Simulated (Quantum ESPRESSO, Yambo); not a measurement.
# CsI (Pm-3m): G0W0 with Yambo, start to end, part 3 of 3

Wanted: ground state, empty states, screening and self-energy for CsI (Pm-3m).

Quantum ESPRESSO 7.5 and Yambo 5.3.0; PBE and many-body steps on it, plane waves. Known limits of the many-body steps: not at the basis limit; no spin-orbit coupling.

So far. Step 3 (Bands along the symmetry lines): The gap is 3.887 eV, as in the run before at this level. Step 4 (Empty states on the mesh, 4×4×4 mesh, 179 bands): On this mesh the gap is 3.887 eV.

### 6. Screening and self-energy, 4×4×4 mesh, 179 bands, screening to 156.5 eV

Now the one-shot GW correction: screening in the RPA, then the self-energy of the levels asked for.

This step: G0W0 on PBE, plane waves, norm-conserving pseudopotentials.

Input file gw1.in:

```
HF_and_locXC
gw0
dyson
ppa
em1d
rim_cut
RandQpts= 1000000
RandGvec= 1 RL
EXXRLvcs= 76 Ry
VXCRLvcs= 304 Ry
Chimod= "HARTREE"
% BndsRnXp
 1 | 179 |
%
NGsBlkXp= 11.5 Ry
% LongDrXp
 1 | 1 | 1 |
%
% GbndRnge
 1 | 179 |
%
DysSolver= "n"
ExtendOut
PPAPntXp= 27.21138 eV
% QPkrange
 6 | 6 | 16 | 19 |
 1 | 1 | 16 | 19 |
%
```

Started as:

```
> OMP_NUM_THREADS=1 mpirun -n 8 yambo -F gw1.in -J gw1 -C gw1 > gw1.log
```

Output:

```text
 Yambo, version 5.3.0

 [02] CORE Variables Setup
 =========================

  [... cell, symmetries and grids as in the set-up ...]

  [02.05] Energies & Occupations
  ==============================

  [X] === General ===
  [X] Electronic Temperature                        :  0.000000  0.000000 [eV K]
  [X] Bosonic    Temperature                        :  0.000000  0.000000 [eV K]
  [X] Finite Temperature mode                       : no
  [X] El. density                                   :  0.35700E+24 [cm-3]
  [X] Fermi Level                                   :  4.500340 [eV]

  [X] === Gaps and Widths ===
  [X] Conduction Band Min                           :  3.887359 [eV]
  [X] Valence Band Max                              :  0.000000 [eV]
  [X] Filled Bands                                  :  17
  [X] Empty Bands                                   :   18  179
  [X] Direct Gap                                    :  3.972813 [eV]
  [X] Direct Gap localized at k                     :  1
  [X] Indirect Gap                                  :  3.887359 [eV]
  [X] Indirect Gap between kpts                     :   6   1
  [X] Last valence band width                       :  1.295029 [eV]
  [X] 1st conduction band width                     :  3.311567 [eV]

 [03] Transferred momenta grid and indexing
 ==========================================

 IBZ Q-points                                      :  10
 BZ  Q-points                                      :   64

 K/Q-points units:
 rlu = crystal or reduced units; cc = cartesian coordinates; iku = interal k-units

 Q [ 1]         [rlu]:  0.000000  0.000000  0.000000
 Q [ 2]         [rlu]:  0.000000  0.000000  0.250000
 Q [ 3]         [rlu]:  0.000000  0.000000 -0.500000
 Q [ 4]         [rlu]:  0.000000  0.250000  0.250000
 Q [ 5]         [rlu]:  0.000000  0.250000 -0.500000
 Q [ 6]         [rlu]:  0.000000 -0.500000 -0.500000
 Q [ 7]         [rlu]:  0.250000  0.250000  0.250000
 Q [ 8]         [rlu]:  0.250000  0.250000 -0.500000
 Q [ 9]         [rlu]:  0.250000 -0.500000 -0.500000
 Q [10]         [rlu]: -0.500000 -0.500000 -0.500000

 [04] Coloumb potential Random Integration (RIM)
 ===============================================

  [04.01] RIM initialization
  ==========================

  * Diagonal components only detected *

  8 x (sBL volume)        :  0.048244 [a.u.]
  sBZ random points       :  1000000
  Points outside the sBZ  :   7992674
  RL volume               :  0.385954 [a.u.]
  Integrated volume       :  0.386308 [a.u.]

  [04.02] RIM integrals
  =====================

  Gamma point sphere radius             :  0.066034 [a.u.]
  Points outside the sphere             :   799758
  [Int_sBZ(q=0) 1/q^2]*(Vol_sBZ)^(-1/3) =:  7.677921
                                 should be <:  7.795600

  Summary of Coulomb integrals for non-metallic bands |Q|[au] RIM/Bare

  Q [1] 0.100000E-4 0.984904 * Q [2] 0.182020 1.050352
  Q [4] 0.257415 1.048056 * Q [7] 0.315267 1.034451
  Q [3] 0.364040 1.019613 * Q [5] 0.407009 1.017752
  Q [8] 0.445856 1.015471 * Q [6] 0.514830 1.012155
  Q [9] 0.546059 1.010963 * Q [10] 0.630535 1.008585

 [05] Dipoles
 ============

  [05.01] Setup: observables and procedures
  =========================================

  [WARNING] [x,Vnl] slows the Dipoles computation. To neglect it rename the ns.kb_pp file

 [06] Dynamic Dielectric Matrix (PPA)
 ====================================

 [SLK-Inversion]  Pools        :  2
 [SLK-Inversion]  BLACS grid   :  2  2

 [WR./gw1//ndb.pp]---------------------------------------------------------------
  Brillouin Zone Q/K grids (IBZ/BZ)                :   10   64   10   64
  RL vectors                                       :   8829 [WF]
  Coulomb cutoff potential                         : none
  Electronic Temperature                           :  0.000000 [K]
  Bosonic    Temperature                           :  0.000000 [K]
  PPA    diel. fun.  energies                      : Perdew, Burke & Ernzerhof(X)+Perdew, Burke & Ernzerhof(C)
  wavefunctions                                    : Perdew, Burke & Ernzerhof(X)+Perdew, Burke & Ernzerhof(C)
  Global Gauge                                     : length
  X matrix size                                    :   485
  X band range                                     :    1  179
  X e/h energy range                               : -1.000000 -1.000000 [eV]
  X Time ordering                                  : R
  X Hxc Kernel                                     : HARTREE
  X Drude frequency                                :  0.000000  0.000000
  X poles                                          :  100.0000 [o/o]
  RL vectors in the sum                            :   8829
  [r,Vnl] included                                 : yes
  Field direction                                  :  0.577350E-5  0.577350E-5  0.577350E-5
  BZ energy Double Grid                            : no
  BZ energy DbGd points                            : 0
  BZ Q point size factor                           : -1.000000
  X Optical Averaged directions                    : none

 [07] Local Exchange-Correlation + Non-Local Fock
 ================================================

 [VXC] Plane waves :   57555
 [EXS] Plane waves :   7153

 QP @ state[ 1 ] K range:  1  1
 QP @ state[ 1 ] b range:  16  19
 QP @ state[ 2 ] K range:   6   6
 QP @ state[ 2 ] b range:  16  19

 [xc] Functional : Perdew, Burke & Ernzerhof(X)+Perdew, Burke & Ernzerhof(C)
 [xc] LIBXC used to calculate xc functional
  PP Number of Atomic Species                      :  2
  NLCC RL compoments                               :   57555
  PP Number of Atomic Species                      :  2
  NLCC RL compoments                               :   57555

 [xc] E_xc :  -25.08192 [Ha]
      E_xc :  -50.16385 [Ry]

  Local XC kind (lXC) : Perdew, Burke & Ernzerhof(X)+Perdew, Burke & Ernzerhof(C)
  Non-Local XC kind (nlXC) : Hartree-Fock

  Corrections @ K [1] :  [eV]
 <16|nlXC|16> = -16.09340  0.45262E-18 <16|lXC|16> = -13.12567  0.000000
 <17|nlXC|17> = -16.09346  0.44569E-17 <17|lXC|17> = -13.12567  0.000000
 <18|nlXC|18> = -3.927437  0.15251E-17 <18|lXC|18> = -7.598693 -0.47204E-16
 <19|nlXC|19> = -3.361523  0.45345E-18 <19|lXC|19> = -7.045202  0.000000

  Corrections @ K [6] :  [eV]
 <16|nlXC|16> = -15.58551  0.28828E-17 <16|lXC|16> = -12.30860 -0.37763E-15
 <17|nlXC|17> = -16.17147  0.38042E-17 <17|lXC|17> = -13.22670  0.000000
 <18|nlXC|18> = -3.298994  0.16796E-17 <18|lXC|18> = -6.996226 -0.18882E-15
 <19|nlXC|19> = -4.113268  0.12733E-17 <19|lXC|19> = -7.987631  0.000000

 [08] Dyson equation: Newton solver
 ==================================

  [08.01] G0W0 (W PPA)
  ====================

  [  GW  ] Bands range     :    1  179
  [GW/PPA] G damping       :  0.100000 [eV]

  QP @ state[ 1 ] K range:  1  1
  QP @ state[ 1 ] b range:  16  19
  QP @ state[ 2 ] K range:   6   6
  QP @ state[ 2 ] b range:  16  19

   Sc/G bands                                       :    1  179
   Sc/G damping                                     :  0.100000 ev
   Sc bands terminator                              : no
   Sx RL components                                 :   7153

   QP @ state[ 1 ] K range                          :  1  1
   QP @ state[ 1 ] b range                          :  16  19
   QP @ state[ 2 ] K range                          :   6   6
   QP @ state[ 2 ] b range                          :  16  19
   GF energies kind                                 : Perdew, Burke & Ernzerhof(X)+Perdew, Burke & Ernzerhof(C)
   GF WF`s kind                                     : Perdew, Burke & Ernzerhof(X)+Perdew, Burke & Ernzerhof(C)
   Xs energies kind                                 : Perdew, Burke & Ernzerhof(X)+Perdew, Burke & Ernzerhof(C)
   Xs WF`s kind                                     : Perdew, Burke & Ernzerhof(X)+Perdew, Burke & Ernzerhof(C)

 [11] Game Over & Game summary
```

Hardware: 8 MPI ranks of Intel Xeon 6975P-C (Granite Rapids), shared host.

This step gave:

```
G0W0 gap on the points computed              : 5.676 eV
starting gap on the mesh                     : 3.887 eV
k of the valence top                         : 0, -0.5, -0.5
k of the conduction bottom                   : 0, 0, 0
least direct G0W0 gap on the computed points : 5.776 eV
Z at the valence top                         : 0.8177
Z at the conduction bottom                   : 0.8558
```

The gap on the mesh goes from 3.89 eV to 5.68 eV, a correction of +1.79 eV.

Limits: finite bands, cutoff and mesh; no spin-orbit coupling. v1 is the top filled band, c1 the lowest empty one. The levels before and after the correction (eV, zero at the valence-band top of each column):

```
           conduction bottom  valence top
Kohn-Sham               3.89         0.00
     G0W0               5.68         0.00
```

```
                      level  energy (eV)
Kohn-Sham           Γ v2-v1       -0.085
Kohn-Sham              Γ c1        3.887
Kohn-Sham              Γ c2        4.208
Kohn-Sham  (0 -0.5 -0.5) v2       -0.852
Kohn-Sham  (0 -0.5 -0.5) v1        0.000
Kohn-Sham  (0 -0.5 -0.5) c1        4.270
Kohn-Sham  (0 -0.5 -0.5) c2        4.944
     G0W0           Γ v2-v1       -0.100
     G0W0              Γ c1        5.676
     G0W0              Γ c2        6.064
     G0W0  (0 -0.5 -0.5) v2       -0.999
     G0W0  (0 -0.5 -0.5) v1        0.000
     G0W0  (0 -0.5 -0.5) c1        6.102
     G0W0  (0 -0.5 -0.5) c2        6.904
```

### 7. Where the time went

Times are wall times on the hardware named with each run, good to a factor of about two.

```
                          step   time  memory (GiB)
                  ground state  6.9 s          0.72
bands along the symmetry lines  6.6 s          0.63
      empty states on the mesh   20 s          0.91
```

### 8. Outcome

| Property | Result |
| --- | --- |
| PBE gap | 3.89 eV, indirect |
| G0W0 gap on the mesh | 5.68 eV |
| GW settings | 4×4×4 mesh, 179 bands, screening to 156.5 eV, Godby-Needs plasmon pole |
| known limits | not at the basis limit; no spin-orbit coupling |

**Reading.** G0W0 moves the gap on the mesh from 3.89 eV to 5.68 eV (+1.79 eV), with Z of 0.82 and 0.86 at the edges. Only 2 of the mesh's irreducible points were corrected, so a valley elsewhere could overtake. The dearest step here is «screening and self-energy». Bands and cutoff are finite, so the gap is not at the basis limit. The miss can reach some tenths of an eV and take either sign; the mesh is an error of its own. In the G0W0 run levels were corrected at 2 k points alone, so a gap called «on the mesh» is the least over those, and an edge elsewhere would be missed. The many-body steps are scalar-relativistic: spin-orbit coupling is not in them.

[Paths, hosts, dates, memory and timing lines, banners, echoed tables and standing remarks are left out of the program output.]

[Logs are printed without paths, hosts, clocks, repeated set-up lines and the standing remarks that a program may print on its own settings, such as how far it seeks lower states.]

[Runs of the session that timed out or met a known fault of the program may be left out.]

[Hosts, paths, dates, database ids (printed as entryN), source tags and the programs' standing remarks are cut or masked in the printed files.]
